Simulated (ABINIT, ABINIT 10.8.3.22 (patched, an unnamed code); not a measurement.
# A GW chain in ABINIT: NaH (Fm-3m)

Aim: the G0W0 gap of NaH (Fm-3m) on PBE, step by step.

Main program and level: ABINIT 10.8.3.22 (patched build); PBE and many-body steps on it, plane waves.

Report form: the programs' logs are mostly left out.

**1. The structure**

It takes space group Fm-3m (No. 225, cubic). The conventional cell has a = 4.773 Å, b = 4.773 Å, c = 4.773 Å, α = 90.00°, β = 90.00°, γ = 90.00°. Nearest to Na lie 6 H at 2.39 Å. Nearest to H lie 6 Na at 2.39 Å. Farther neighbours are not listed.

The cell and positions are those that the Materials Project relaxed with its own functionals (PBE, PBE+U or r2SCAN), kept fixed.

**2. Ground state**

This step: ABINIT 10.8.3.22 (patched build); DFT, PBE, plane waves, norm-conserving pseudopotentials.

The ground-state density comes first.

Contents of run.abi:

```
acell 3*1.0 Angstrom
rprim 
  -0.000000000000 2.386421665200 2.386421665200
  2.386421665200 -0.000000000000 2.386421665200
  2.386421665200 2.386421665200 -0.000000000000
ntypat 2
znucl 11 1
natom 2
typat 1 2
xred 
  0.000000000000 0.000000000000 0.000000000000
  0.500000000000 0.500000000000 0.500000000000
pp_dirpath "pseudos"
pseudos "Na.upf, H.upf"
ecut 38
ngkpt 8 8 8
nshiftk 1
shiftk 0 0 0
kptopt 1
chksymbreak 0
nband 10
occopt 1
tolvrs 1e-10
nstep 60
prtwf 0
optforces 0
optstress 0
indata_prefix "in"
outdata_prefix "out"
tmpdata_prefix "tmp"
```

The run is started by

```sh
> abinit run.abi > log
```

Wall time 14 s (1 MPI rank of Arm Neoverse V1, shared host); peak memory 0.07 GiB.

This step gave:

```yaml
total_energy: -1260.1953 eV
gap: 3.829 eV
k_of_the_valence_top: -0.25, 0.5, 0.25
k_of_the_conduction_bottom: 0.5, 0, 0
least_direct_gap: 4.708 eV
```

The gap is indirect, with the least direct gap 0.88 eV higher.

**3. Bands along the symmetry lines**

The cheap functional maps the bands first; the places of the edges decide which points the dearer methods must see.

Contents of run.abi:

```
acell 3*1.0 Angstrom
rprim 
  -0.000000000000 2.386421665200 2.386421665200
  2.386421665200 -0.000000000000 2.386421665200
  2.386421665200 2.386421665200 -0.000000000000
ntypat 2
znucl 11 1
natom 2
typat 1 2
xred 
  0.000000000000 0.000000000000 0.000000000000
  0.500000000000 0.500000000000 0.500000000000
pp_dirpath "pseudos"
pseudos "Na.upf, H.upf"
ecut 38
iscf -2
irdden 1
kptopt 0
nkpt 50
kpt 
  0.00000000 0.00000000 0.00000000
  0.06250000 0.00000000 0.06250000
  0.12500000 0.00000000 0.12500000
  0.18750000 0.00000000 0.18750000
  0.25000000 0.00000000 0.25000000
  0.31250000 0.00000000 0.31250000
  0.37500000 0.00000000 0.37500000
  0.43750000 0.00000000 0.43750000
  0.50000000 0.00000000 0.50000000
  0.51562500 0.03125000 0.51562500
  0.53125000 0.06250000 0.53125000
  0.54687500 0.09375000 0.54687500
  0.56250000 0.12500000 0.56250000
  0.57812500 0.15625000 0.57812500
  0.59375000 0.18750000 0.59375000
  0.60937500 0.21875000 0.60937500
  0.62500000 0.25000000 0.62500000
  0.37500000 0.37500000 0.75000000
  0.32812500 0.32812500 0.65625000
  0.28125000 0.28125000 0.56250000
  0.23437500 0.23437500 0.46875000
  0.18750000 0.18750000 0.37500000
  0.14062500 0.14062500 0.28125000
  0.09375000 0.09375000 0.18750000
  0.04687500 0.04687500 0.09375000
  0.00000000 0.00000000 0.00000000
  0.06250000 0.06250000 0.06250000
  0.12500000 0.12500000 0.12500000
  0.18750000 0.18750000 0.18750000
  0.25000000 0.25000000 0.25000000
  0.31250000 0.31250000 0.31250000
  0.37500000 0.37500000 0.37500000
  0.43750000 0.43750000 0.43750000
  0.50000000 0.50000000 0.50000000
  0.50000000 0.46875000 0.53125000
  0.50000000 0.43750000 0.56250000
  0.50000000 0.40625000 0.59375000
  0.50000000 0.37500000 0.62500000
  0.50000000 0.34375000 0.65625000
  0.50000000 0.31250000 0.68750000
  0.50000000 0.28125000 0.71875000
  0.50000000 0.25000000 0.75000000
  0.50000000 0.21875000 0.71875000
  0.50000000 0.18750000 0.68750000
  0.50000000 0.15625000 0.65625000
  0.50000000 0.12500000 0.62500000
  0.50000000 0.09375000 0.59375000
  0.50000000 0.06250000 0.56250000
  0.50000000 0.03125000 0.53125000
  0.50000000 0.00000000 0.50000000
istwfk *1
nband 12
nbdbuf 2
tolwfr 1e-08
nstep 40
prtwf 0
prtvol 0
indata_prefix "in"
outdata_prefix "out"
tmpdata_prefix "tmp"
```

The run is started by

```sh
> abinit run.abi > log
```

Run time: 11 s. Hardware: 1 MPI rank; peak memory 0.07 GiB.

This step gave:

- gap: 3.829 eV
- k of the valence top: 0.5, 0.25, 0.75
- k of the conduction bottom: 0.5, 0.5, 0.5
- least direct gap: 4.708 eV

The gap is 3.829 eV, as in the run before at this level.

The electronic bands at the labelled points (eV, zero at the top of the highest filled band; v1 is the highest filled band, c1 the lowest empty one):

```
    point      v4      v3      v2     v1     c1     c2     c3     c4
        Γ  -22.08  -22.08  -22.08  -3.72  10.75  15.95  15.95  15.95
  halfway  -22.12  -22.09  -22.09  -2.34   7.67  11.84  12.22  12.22
        X  -22.17  -22.11  -22.11  -0.18   4.71  10.21  10.91  10.91
  halfway  -22.16  -22.12  -22.11  -0.14   4.89   8.29  11.06  11.50
        U  -22.15  -22.13  -22.10  -0.12   5.42   6.49  11.51  12.12
jump to K  -22.15  -22.13  -22.10  -0.12   5.42   6.49  11.51  12.12
  halfway  -22.14  -22.10  -22.08  -2.18   7.15   9.23  14.37  14.60
        Γ  -22.08  -22.08  -22.08  -3.72  10.75  15.95  15.95  15.95
  halfway  -22.13  -22.08  -22.08  -2.66   7.41  11.80  14.30  14.30
        L  -22.18  -22.09  -22.09  -0.88   3.83  11.04  13.66  13.66
  halfway  -22.16  -22.11  -22.10  -0.50   4.63   7.97  11.28  15.29
        W  -22.14  -22.14  -22.11   0.00   6.13   6.13   8.60  16.82
  halfway  -22.16  -22.12  -22.11  -0.09   5.06   7.94   9.37  13.98
        X  -22.17  -22.11  -22.11  -0.18   4.71  10.21  10.91  10.91
```

**4. Empty states on the mesh, 4×4×4 mesh, 33 bands**

The sums over transitions need many empty states on a uniform mesh; this step solves for them.

Contents of run.abi:

```
acell 3*1.0 Angstrom
rprim 
  -0.000000000000 2.386421665200 2.386421665200
  2.386421665200 -0.000000000000 2.386421665200
  2.386421665200 2.386421665200 -0.000000000000
ntypat 2
znucl 11 1
natom 2
typat 1 2
xred 
  0.000000000000 0.000000000000 0.000000000000
  0.500000000000 0.500000000000 0.500000000000
pp_dirpath "pseudos"
pseudos "Na.upf, H.upf"
ecut 38
ngkpt 4 4 4
nshiftk 1
shiftk 0 0 0
kptopt 1
chksymbreak 0
iscf -2
irdden 1
istwfk *1
nband 33
nbdbuf 4
tolwfr 1e-09
nstep 60
prtvol 0
indata_prefix "in"
outdata_prefix "out"
tmpdata_prefix "tmp"
```

The run is started by

```sh
> abinit run.abi > log
```

It took 7.2 s on 1 MPI rank; peak memory 0.06 GiB.

Numbers from this step:

| Property | Result |
| --- | --- |
| gap | 3.829 eV |
| k of the valence top | -0.25, 0.5, 0.25 |
| k of the conduction bottom | 0.5, 0, 0 |
| least direct gap | 4.708 eV |
| k points computed | 8 |
| lowest point of the top converged band, above the valence top | 45.75 eV |

On this mesh the gap is 3.829 eV.

**5. Screening, 4×4×4 mesh, 29 bands, screening to 119.7 eV**

The RPA dielectric matrix is built and inverted for each q.

This step: RPA screening on PBE, plane waves, norm-conserving pseudopotentials.

Changes to run.abi since step 4:

```diff
@@ -20,10 +20,11 @@
 chksymbreak 0
-iscf -2
-irdden 1
 istwfk *1
-nband 33
-nbdbuf 4
-tolwfr 1e-09
-nstep 60
-prtvol 0
+occopt 1
+irdwfk 1
+optdriver 3
+nband 29
+ecuteps 4.4
+inclvkb 2
+awtr 1
+symchi 1
 indata_prefix "in"
```

The run is started by

```sh
> abinit run.abi > log
```

Run time: 5.2 s. Hardware: 1 MPI rank; peak memory 0.12 GiB.

Numbers from this step:

| Item | Value |
| --- | --- |
| ε∞ with local fields, on this mesh, along the program's q direction | 2.877 |
| the same without local fields | 3.185 |
| plasma frequency | 22.52 eV |
| plane waves in the screening matrix | 65 |

Local fields lower ε∞ by 10 %. On a Γ-centred mesh this coarse the value itself is usually too large, while a short band sum pulls it down.

**6. Self-energy, 4×4×4 mesh, 29 bands, screening to 119.7 eV**

The self-energy is evaluated for the states that the input lists, and the levels follow from it, in one-shot runs by the linearised quasiparticle equation.

This step: G0W0 on PBE, plane waves, norm-conserving pseudopotentials.

Changes to run.abi since step 5:

```diff
@@ -23,8 +23,19 @@
 irdwfk 1
-optdriver 3
+optdriver 4
 nband 29
+gwcalctyp 0
+ecutsigx 38
+symsigma 1
+nkptgw 3
+kptgw 
+  -0.2500000000 0.5000000000 0.2500000000
+  0.5000000000 0.0000000000 0.0000000000
+  0.0000000000 0.0000000000 0.0000000000
+bdgw 
+  4 7
+  3 7
+  2 9
 ecuteps 4.4
-inclvkb 2
-awtr 1
-symchi 1
+irdscr 1
+ppmodel 1
 indata_prefix "in"
```

The run is started by

```sh
> abinit run.abi > log
```

The job ended after 4 s (1 MPI rank; peak memory 0.13 GiB).

Numbers from this step:

```yaml
g0w0_gap_on_the_points_computed: 5.955 eV
starting_gap_on_the_mesh: 3.829 eV
k_of_the_valence_top: -0.25, 0.5, 0.25
k_of_the_conduction_bottom: 0.5, 0, 0
z_at_the_valence_top: 0.772
z_at_the_conduction_bottom: 0.83
least_direct_g0w0_gap_on_the_computed_points: 6.937 eV
```

The gap on the mesh goes from 3.83 eV to 5.96 eV, a correction of +2.13 eV.

Limits: finite bands, cutoff and mesh; coarse k mesh. v1 is the top filled band, c1 the lowest empty one. The levels before and after the correction (eV, zero at the valence-band top of each column):

```
           conduction bottom  valence top
Kohn-Sham               3.83         0.00
     G0W0               5.96         0.00
```

```
                            level  energy (eV)
Kohn-Sham     (-0.25 0.5 0.25) v2      -22.113
Kohn-Sham     (-0.25 0.5 0.25) v1        0.000
Kohn-Sham  (-0.25 0.5 0.25) c1-c2        6.132
Kohn-Sham         (0.5 0 0) v3-v2      -22.087
Kohn-Sham            (0.5 0 0) v1       -0.879
Kohn-Sham            (0.5 0 0) c1        3.829
Kohn-Sham            (0.5 0 0) c2       11.040
     G0W0     (-0.25 0.5 0.25) v2      -26.061
     G0W0     (-0.25 0.5 0.25) v1        0.000
     G0W0  (-0.25 0.5 0.25) c1-c2        8.353
     G0W0         (0.5 0 0) v3-v2      -26.085
     G0W0            (0.5 0 0) v1       -0.982
     G0W0            (0.5 0 0) c1        5.955
     G0W0            (0.5 0 0) c2       13.330
```

**7. Where the time went**

Times are wall times on 1 MPI rank of Arm Neoverse V1, shared host, good to a factor of about two.

```
                          step   time  share  memory (GiB)
                  ground state   14 s   34 %          0.07
bands along the symmetry lines   11 s   26 %          0.07
      empty states on the mesh  7.2 s   18 %          0.06
                     screening  5.2 s   13 %          0.12
                   self-energy    4 s   10 %          0.13
```

**8. What came out**

| Item | Value |
| --- | --- |
| PBE gap | 3.83 eV, indirect |
| G0W0 gap on the mesh | 5.96 eV |
| GW settings | 4×4×4 mesh, 29 bands, screening to 119.7 eV, Godby-Needs plasmon pole |
| known limits | not at the basis limit; coarse k mesh |

What this shows: G0W0 moves the gap on the mesh from 3.83 eV to 5.96 eV (+2.13 eV), with Z of 0.77 and 0.83 at the edges. Local fields lower the RPA ε∞ on this mesh from 3.19 to 2.88; a Γ-centred mesh this coarse tends to raise both, most where the direct gap is narrow, while a short band sum lowers them. Only 3 of the mesh's irreducible points were corrected, so a valley elsewhere could overtake. Bands and cutoff are finite, so the gap is not at the basis limit. The miss can reach some tenths of an eV and take either sign; the mesh is an error of its own. In the G0W0 run levels were corrected at 3 k points alone, so a gap called «on the mesh» is the least over those, and an edge elsewhere would be missed. The 4×4×4 mesh is coarse for this cell, which bears on the long-range parts of exchange and screening.

[Paths, hosts, dates, memory and timing lines, banners, echoed tables and standing remarks are left out of the program output.]

[Logs are printed without paths, hosts, clocks, repeated set-up lines and the standing remarks that a program may print on its own settings, such as how far it seeks lower states.]

[Runs of the session that timed out or met a known fault of the program may be left out.]

[Hosts, paths, dates, database ids (printed as entryN), source tags and the programs' standing remarks are cut or masked in the printed files.]

[G0W0 gaps are taken among the corrected bands and points alone; a level outside them can change the order at an edge.]

[Where the unnamed code stands beside ABINIT at settings called matched, ABINIT's density can come from a denser mesh and the files from another edition; pairs whose starting gaps differed by over 0.03 eV were left out, so agreement reads better than it is.]
